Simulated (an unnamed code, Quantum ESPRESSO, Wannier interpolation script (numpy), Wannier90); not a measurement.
# Do two codes agree on the Hall response of Re?, part 2 of 2

The same cell of Re goes through two programs. Which numbers are robust?

unnamed code, and Quantum ESPRESSO with Wannier90; PBE, plane waves, spinors with spin–orbit coupling; Wannier interpolation.

So far. Step 4 (Sums over the zone): On the meshes from coarse to fine the spin Hall component z:xy at 100 K reads -262, -191 and -218 (hbar/e) S/cm. The last step changes it by about 12 %, so the sum is not converged. Step 5 (The state with spin–orbit coupling, Quantum ESPRESSO): The run, held to time reversal, converged; its Fermi energy lies at 24.21 eV on this program's zero.

## 9. Berry-phase sums

Level of this step: Wannier interpolation of PBE plane-wave DFT on spinors with spin-orbit coupling, PseudoDojo norm-conserving fully relativistic potentials; rigid bands, intrinsic parts (Wannier interpolation script (numpy)).

The same sums are made on Wannier90's model.

A script takes Wannier90's subspace and gauge as they are, with no iterations of its own, and reads the exact spin matrices. Pairs of states closer than 0.02 eV are damped in the spin and orbital sums (the key broadening serves the optics alone). Meshes are rounded to multiples of the Wannier mesh, and the results are averaged over the point group, which imposes its zeros and equalities. 

File berry.in:

```
seed = w
model = wannier90
reduce_mesh = true
fermi_energy = 24.21413
temperature = 100
threads = 2
electrons = 14
meshes = 24 24 12  54 54 27  78 78 39
outer_window = 14.12 67.48
frozen_window = 14.12 27.21
broadening = 0.2
```

Run with:

```bash
python berry.py berry.in
```

The program printed:

```text
Wannier interpolation of Berry-phase quantities

 bands 74, functions 36, k-points 108 (6 6 3), neighbours 8
 states in the outer window: 66 to 72; frozen: 14 to 20
 subspace: Omega_I = 32.3846 A^2 [...]; least singular value of the projections 5.32e-02; [...]; share on the trial orbitals 0.9813
 total spread 55.3387 A^2
   n      centre (A)                     spread (A^2)
   1    0.0000    1.5939    1.1146     2.0769
   2    0.0000    1.5939    1.1146     2.0769
   3    0.0000    1.5940    1.1146     2.2564
   4    0.0000    1.5940    1.1146     2.2564
   5    0.0000    1.6421    1.1145     2.2988
   6    0.0000    1.6421    1.1145     2.2988
[...]
sums are averaged over 48 operations of the point group (24 with time reversal)
 Fermi level of the model for 14 electrons at 100 K: 24.1949 eV (-19 meV from the typed one)
 model ready after 9 s

 anomalous Hall conductivity at the Fermi level (S/cm)
   mesh            T = 0: yz          zx          xy    |  T: yz          zx          xy       seconds   points summed
   24   24   12          0.0         0.0         0.0  |         0.0         0.0         0.0      10.6      6912
   54   54   27          0.0         0.0         0.0  |         0.0         0.0         0.0      10.1      6480
   78   78   39          0.0         0.0         0.0  |         0.0         0.0         0.0      24.7     15876
 mesh 24 24 12: spin Hall z:xy x:yz y:zx    -273.9    -511.0    -533.7; orbital    4864.8    6178.6    5463.6; Nernst   0.000   0.000   0.000
 mesh 54 54 27: spin Hall z:xy x:yz y:zx    -249.3    -475.7    -499.2; orbital    4883.2    6040.2    5380.7; Nernst   0.000   0.000   0.000
 mesh 78 78 39: spin Hall z:xy x:yz y:zx    -261.6    -509.1    -522.9; orbital    4859.6    6065.1    5407.1; Nernst   0.000   0.000   0.000
 largest part removed by the averaging on the shifted mesh 24 24 12 (noise of model and mesh): ahc 0, shc 21, ohc 95

 at the Fermi level, T = 100 K: states below 13.999, density of states 1.395 /eV a cell
[...]
plasma energies xx yy zz (eV):    6.065    6.065    6.997
[...]
spin Hall conductivity ((hbar/e) S/cm); rows current, columns field
   x         0.0        0.0        0.0
             0.0        0.0     -509.1
             0.0      522.9        0.0
   y         0.0        0.0      509.1
             0.0        0.0        0.0
          -522.9        0.0        0.0
   z         0.0     -261.6        0.0
           261.6        0.0        0.0
             0.0        0.0        0.0
 orbital (atom-centred) Hall conductivity ((hbar/e) S/cm); rows current, columns field
   x         0.0        0.0        0.0
             0.0        0.0     6065.1
             0.0    -5407.1        0.0
   y         0.0        0.0    -6065.1
             0.0        0.0        0.0
          5407.1        0.0        0.0
   z         0.0     4859.6        0.0
         -4859.6        0.0        0.0
             0.0        0.0        0.0
[...]
done after 54 s
```

Run time: 55 s. Hardware: 2 threads of Arm Neoverse V1, shared host; peak memory 0.49 GiB; 1.8 min of CPU time.

The model follows the run's bands within 1.5 eV of the Fermi energy to 22 meV r.m.s. and 166 meV at worst, inside the 50 and 400 meV that were set as limits.

On the meshes from coarse to fine the spin Hall component z:xy at 100 K reads -274, -249 and -262 (hbar/e) S/cm. The last step changes it by about 5 %.

## 10. The two chains compared

Potentials: PAW in the unnamed code, norm-conserving in Quantum ESPRESSO. Cutoffs 420 and 993.2 eV, self-consistent meshes 9×9×5 and 6×6×4, smearing 0.05 and 0.05 eV.

```csv
quantity,unnamed code,Quantum ESPRESSO
spin Hall conductivity ((hbar/e) S/cm),-218,-262
"miss along the path near the Fermi energy, r.m.s. (eV)",0.01919,0.0224
```

The runs together, line y:zx. Spin Hall conductivity, y:zx against shift of the Fermi energy, zero at the neutral filling; values in (hbar/e) S/cm:

```csv
shift of the Fermi energy (eV),unnamed code,Quantum ESPRESSO
-1.50,-1754,-1816
-1.35,-1626,-1648
-1.20,-1293,-1476
-1.05,-818,-909
-0.95,-880,-765
-0.80,-1195,-1252
-0.65,-1008,-998
-0.50,-884,-881
-0.35,-841,-831
-0.20,-574,-652
-0.05,-553,-550
0.00,-513,-523
0.05,-469,-462
0.20,-321,-316
0.35,-362,-349
0.50,-397,-309
0.65,-382,-300
0.80,-330,-275
0.95,-319,-252
1.05,-325,-240
1.20,-283,-209
1.35,-238,-176
1.50,-167,-128
```

## 11. By hand

The volume an atom is 14.71 Å³, and its cube root, d = 2.45 Å, serves as a length scale. One conductance quantum over that length gives (e²/h)/d = 3.874×10⁻⁵ S / 2.45×10⁻⁸ cm = 1581 S/cm. The computed -262 (ħ/e) × S/cm is -0.17 of that. For a sample with a resistivity of 50 μΩ cm (σ = 2×10⁴ S/cm, a value assumed for the example) the spin Hall angle, θ = (2e/ħ) σ_s/σ, would be 2 × -262/20000 = -2.6 %; authors who leave out the factor 2 quote half of that.

## 12. Outcome

| Quantity | Value |
| --- | --- |
| spin Hall conductivity, the unnamed code | -218 (hbar/e) S/cm |
| spin Hall conductivity, Quantum ESPRESSO | -262 (hbar/e) S/cm |

In words: The spin Hall conductivities, -218 and -262, differ by 17 % of the larger, more than the last mesh step of either sum. The cause can lie in the models or in the self-consistent states themselves; these runs don't tell which. In doubt for the unnamed code: the spin Hall value (not converged in the mesh). Over the scan the two curves (y:zx) lie furthest apart at a shift of -1.20 eV (-1293 against -1476), which is 10 % of the larger curve's peak. Both models are summed by one script on like meshes, so this tests the states and the Wannier functions, not the sum. The spin operators differ too: projected for the unnamed code, exact for Quantum ESPRESSO. The orbital Hall values in the logs, 4046 and 4860, rest on different operators (the key l_leaves_out is set in one alone) and can't be compared. Only the intrinsic part is computed; wherever there are carriers, scattering adds side-jump and skew parts of either sign.

[Logs and program files are shortened in this print: banners, set-up blocks, solver, clock and traceback lines can be left out without a mark of their own.]

[Logs are printed without paths, hosts, clocks, repeated set-up lines and the standing remarks that a program may print on its own settings, such as how far it seeks lower states.]

[Hosts, paths, dates, database ids (printed as entryN), source tags and the programs' standing remarks are cut or masked in the printed files.]

[Where a cell is said to come from a database of computed structures, the database is the Materials Project.]

[Lattice constants of own cells that a recipe calls measured were typed without a cited source.]

[This study's Quantum ESPRESSO runs used version 7.5.]
